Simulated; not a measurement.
# Charge state 0 of W_Al in Al2O3 (R-3c), part 2 of 2

Wanted: the geometry of W_Al at charge 0 in Al2O3 (R-3c), and the states that it brings. We take a cell of 80 host atoms with 1 Al taken out and 1 W put in.

Plane-wave PAW DFT, PBEsol; relaxation and single points of a defect supercell.

So far: Set-up; Relaxation, PBEsol.

## (3) Levels and charges at this geometry

Level of this step: plane-wave PAW DFT, PBEsol; single point of a neutral defect supercell on the structure relaxed with PBEsol; PAW set soft_1.

The relaxed structure is kept and the sampling changed to a 2×2×2 shifted mesh. This run also reports how far each state near the gap is spread, and the spin density at the nuclei.

The sampling is now a 2×2×2 shifted mesh.

Input file q0_M3.point/input.yaml:

```yaml
crystal:
  checkpoint: "../q0_M3.relax.run"
  host: checkpoint
basis:
  ecutwfc: 420
  xc_grid: 2
hamiltonian:
  xc: pbesol
  pseudopotentials: { kind: paw, paw: { folder: soft_1 }, xc_functional: pbe }
kpoints:
  mp_grid: { grid: [2, 2, 2], shift: [0.5, 0.5, 0.5] }
magnetization:
  spin_polarized: true
  initial_magnetization: 3
  spin_locking: { lock_magnetization: hard }
scf:
  occupations: { method: fermi_dirac, width: 0.01 }
  max_iter: 60
output:
  forces: true
  eigenvalues: true
  charged_corrections:
    epsilon: [3.29, 3.29, 3.26]
    static_epsilon: [9.66, 9.66, 11.75]
    defect_position: [0.426023, 0.426023, 0.426023]
  eigenstates: { localisation: true }
  populations: true
  efg: {}
checkpoint:
  read: "../q0_M3.relax.run"
  write: "../q0_M3.point.run"
  compress: false
  write_wavefunctions: false
  write_every: 100000
```

Started as:

```
$ dft run input.yaml --threads 4 --pin off --max-ram 15073MiB --backend cpu --events-out ev --progress --plain --runs-dir out
```

Numbers of over 12 decimals in the logs are rounded to 6 here.

The program printed:

```text
[...]
Warning: at least one further symmetry operation maps every atom of the structure, as the run holds it, onto an atom to within 1.85e-5 (fractional), and is not used: to satisfy it, and what else the atoms miss by up to 2.00e-5, twice [...]
crystal.checkpoint: the structure is that of <dir>, a `relax` run, at its step 5: its result, under pbesol at a charge of 0 e; 80 atoms read, 1 with a starting moment; crystal.structure_sha256 for this input is
W: output.efg is read without spin–orbit coupling, which moves field gradients at and beside such atoms by some per cent and up to a factor of two; PAW files take it under magnetization.noncollinear and magnetization.spin_orbit
[...]
Crystal: 80 atoms, lattice volume = 684.717 Å³
Basis set: ecut = 420 eV, 13355 PW (Γ), exchange–correlation on 144×144×144 points (8 copies of the dense FFT grid, shifted against one another)
Bands: 279, of which v1, the nominal top of the filled ones, is band 198 counted from 1 (197 counted from 0)
Symmetry: 1 space group operations
[...]
k-points: 4 of 8 (time reversal used)
[...]
Starting moments: Σ|m| = 3 μB on 1 of 80 sites; this step starts from the density that it was given
[...]
iter 1 solved again at ethr=1.83e-7 eV; its pass at ethr=3.10e-3 eV (dr2=7.22e-4 eV) is discarded
[...]
SCF iter   6: F=-53557.152587 eV  HF=-53557.152587 eV  |F-HF|=3.01e-9  |Δ(HF+E_count)|=   4.26e-8  Δρ=6.44e-7 (↑6.43e-7 ↓6.44e-7)  dr2=1.04e-8  dr2_m=1.38e-10  M=3.000 μB ∫|m|=3.095 μB  ethr=2.53e-11  ⟨swp⟩=8.5  Hψ=10283  notcnv=0
SCF 1 converged in 6 iterations: F = -53557.152587 eV  dr2 = 1.04e-8
[...]
SCF converged after 6 iterations
Stability checked in part: among states of this total moment the steps that led to this state did not find it unstable. No probe was made; neither looks for a lower state of another moment (fixed_total_moment; see scf.lower_state_search)
Magnetization: 3.0000 μB (199.0000 up, 196.0000 down)
Absolute magnetization: 3.1057 μB (∫|ρ↑−ρ↓|, with the PAW one-centre terms)
[...]
Per-site moments (μB) at R_I (Å): [(0.000874117, 0.760751), (1.249896, 0.838956), (0.000168522, 0.766856), [... 77 left out ...]
Free energy (F): -53557.152587 eV
[...]
Internal energy: -53557.152587 eV  (E = F + TS)
E sigma→0 (E₀):  -53557.152587 eV
Fermi energy:    12.583668 (↑ 12.980242, ↓ 10.592687) eV
[...]
--- Forces (eV/Å), atoms counted from 1 ---
  atom   1  Al     0.00034206     0.00016405     0.01015378
  atom   2  W     -0.00054588    -0.00050982    -0.01799893
  [... 15 atoms left out ...]
  atom  18  O      0.00303105     0.00558897    -0.00571312
  [... 1 atom left out ...]
  atom  20  O     -0.02147472    -0.00350791     0.01157679
  [... 4 atoms left out ...]
  atom  25  O      0.00310692    -0.00579346    -0.00593827
  atom  26  O      0.00766722     0.01984371     0.01136287
  [... 6 atoms left out ...]
  atom  33  Al     0.00868846     0.00513671     0.00474551
  [... 13 atoms left out ...]
  atom  47  O     -0.00638819    -0.00019114    -0.00534407
  [... 1 atom left out ...]
  atom  49  O      0.01409809    -0.01718608     0.01194397
  [... 3 atoms left out ...]
  atom  53  Al    -0.00862950     0.00552996     0.00489690
  [... 27 atoms left out ...]
  max |Σ_I F_I| component: 1.57e-5 eV/Å
--- PAW observables at the nuclei: V_zz in 10²¹ V/m², potentials from the cell's mean, atoms counted from 1 ---
  atom   1  Al V_zz =    +1.160616   η = 0.0001   by run symmetry: allowed
            electrostatic potential = -1231.724833 V   contact ρ = 10081.835136 e/Å³   contact ρ_s (e/Å³): all electrons -0.039005, valence -0.038432
  atom   2  W  V_zz =    +3.098529   η = 0.0019   by run symmetry: allowed
[...]
atom  18  O  V_zz =    -3.964274   η = 0.4201   by run symmetry: allowed
[...]
atom  20  O  V_zz =    -3.667366   η = 0.5152   by run symmetry: allowed
[...]
atom  25  O  V_zz =    -3.963268   η = 0.4203   by run symmetry: allowed
[...]
atom  26  O  V_zz =    -3.667378   η = 0.5152   by run symmetry: allowed
[...]
atom  33  Al V_zz =    -0.500591   η = 0.3096   by run symmetry: allowed
[...]
atom  47  O  V_zz =    -3.963547   η = 0.4202   by run symmetry: allowed
[...]
atom  49  O  V_zz =    -3.667452   η = 0.5150   by run symmetry: allowed
[...]
atom  53  Al V_zz =    -0.500430   η = 0.3105   by run symmetry: allowed
[...]
--- Band table (eV; the first three rows and the last of 8) ---
[...]
[... further k-points left out ...]
--- Löwdin populations: 80 sites ---
  site symbol       q [e]    m [muB]
     0     Al      1.7695     0.0057
     1      W     12.8284     2.5874
  [... 15 atoms left out ...]
    17      O      6.7223     0.0353
  [... 1 atom left out ...]
    19      O      6.7243     0.0491
  [... 4 atoms left out ...]
    24      O      6.7223     0.0353
    25      O      6.7243     0.0491
  [... 6 atoms left out ...]
    32     Al      1.7669     0.0044
  [... 13 atoms left out ...]
    46      O      6.7223     0.0353
  [... 1 atom left out ...]
    48      O      6.7243     0.0491
  [... 3 atoms left out ...]
    52     Al      1.7669     0.0044
  [... 27 atoms left out ...]
  spilling = 0.007750 (of n_electrons = 395.000000)
```

It took 2.6 min on 4 threads of Arm Neoverse V1, shared host; peak memory 4.1 GiB; 10 min of CPU time.

Under PBEsol at a 2×2×2 shifted mesh the largest force component on this structure is 0.02 eV/Å.

From eigenstates.tsv, first k-point; energies on the run's zero. The participation number counts the atoms that a state is spread over, of 80; bands count from 0.

```tsv
spin	band	energy (eV)	occupation	participation	largest share on	share
down	190	7.576	1.00	28.1	O35	0.08
down	191	7.585	1.00	45.7	O56	0.03
down	192	7.619	1.00	44.6	O18	0.03
down	193	7.647	1.00	44.8	O38	0.03
down	194	7.792	1.00	48.2	O76	0.03
down	195	7.795	1.00	42.4	O79	0.05
down	196	13.398	0.00	2.5	W2	0.63
down	197	13.409	0.00	2.5	W2	0.63
down	198	13.461	0.00	2.6	W2	0.61
down	199	14.230	0.00	79.2	O16	0.01
down	200	15.698	0.00	77.7	O18	0.02
up	193	7.632	1.00	45.1	O38	0.03
up	194	7.779	1.00	44.8	O76	0.05
up	195	7.781	1.00	49.1	O79	0.03
up	196	11.680	1.00	2.4	W2	0.63
up	197	11.693	1.00	2.4	W2	0.63
up	198	11.760	1.00	2.5	W2	0.62
up	199	14.177	0.00	78.9	O18	0.02
up	200	15.649	0.00	76.9	O18	0.02
up	201	15.861	0.00	4.0	W2	0.48
up	202	15.873	0.00	3.9	W2	0.49
up	203	16.690	0.00	72.3	Al1	0.02
```

Under PBEsol at the first k-point of a 2×2×2 shifted mesh, the highest filled state is spin up, spread over 3 of 80 atoms, and the lowest empty one, 1.64 eV above it, is spin down, spread over 2 of 80 atoms.

Valence electrons by atom (Löwdin), nearest atoms first, with the excess over far atoms of the same element, which can also hold differences between inequivalent host sites (the log counts sites from 0):

```tsv
atom	distance from the centre (Å)	electrons	excess
W2	0.01	12.828	-
O20	2.03	6.724	-0.050
O26	2.03	6.724	-0.050
O49	2.03	6.724	-0.050
O25	2.09	6.722	-0.052
O18	2.09	6.722	-0.052
O47	2.09	6.722	-0.052
Al1	2.70	1.769	0.025
```

The largest moments in the atoms' spheres: W2 1.25, O49 0.05, O26 0.05, O20 0.05, O47 0.03, O25 0.03 μB.

Contact couplings A = (2/3) μ0 ge μB gN μN ρs / (2S h), for each element's most abundant magnetic isotope:

```tsv
atom	isotope	distance from the centre (Å)	contact spin density (e/Å³)	A (MHz)
W2	183W	0.01	-11.4	-106.0
Al54	27Al	3.53	0.150	8.7
Al64	27Al	3.53	0.150	8.7
Al34	27Al	3.53	0.150	8.7
Al11	27Al	3.26	0.139	8.0
Al41	27Al	3.27	0.139	8.0
Al21	27Al	3.27	0.139	8.0
Al24	27Al	3.54	0.127	7.3
Al44	27Al	3.54	0.127	7.3
Al14	27Al	3.54	0.127	7.3
```

## (4) Outcome

| Property | Result |
| --- | --- |
| charge | 0 |
| total moment | 3.00 μB, locked in the input |
| energy gained in the first finished relaxation of this state as set up | 4.59 eV, from the randomly displaced start |
| largest displacement from the ideal sites | 0.17 Å |
| neighbours of W2 | O 2.03, O 2.03, O 2.03, O 2.08, O 2.08, O 2.08 Å |
| move of W2 off its site | 0.01 Å |
| highest filled state at the first k-point | spin up, spread over 3 of 80 atoms |
| lowest empty state at the first k-point | 1.64 eV above it, spin down, spread over 2 of 80 atoms |
| largest contact hyperfine coupling | -106 MHz (183W, W2) |

In words: At charge 0 the cell relaxes by 4.59 eV from its start (a figure that depends in part on that start) in its first finished relaxation; after the last one (PBEsol) atoms stand up to 0.17 Å from the ideal sites; at the first k-point the highest filled state is spread over 3 of 80 atoms and the lowest empty one lies 1.64 eV above it. place-levels (PBEsol) holds charge 0 at 3 μB (lowest) and 1 μB (0.55 eV over the lowest), and puts (+1/0) at 3.42 eV and (0/−1) at 5.82 eV above the valence top, with a gap of 6.04 eV. The energy fell by 4.594 eV from the randomly displaced start; against the sites as typed, O26 ends farthest off, by 0.17 Å, once the mean shift is taken out. Limits: PBEsol makes the gap too small and tends to spread out bound carriers; spin–orbit coupling, which can matter with heavy atoms, is left out.

[Logs are printed without paths, hosts, clocks, repeated set-up lines and the standing remarks that a program may print on its own settings, such as how far it seeks lower states.]

[Hosts, paths, dates, database ids (printed as entryN), source tags and the programs' standing remarks are cut or masked in the printed files.]

[A defect's name tells the site on which it was built; relaxed atoms can leave that site.]

[For some hosts the program warned that the k-mesh of the response run may be too coarse for force constants and the static dielectric constant; such warnings are not shown here.]
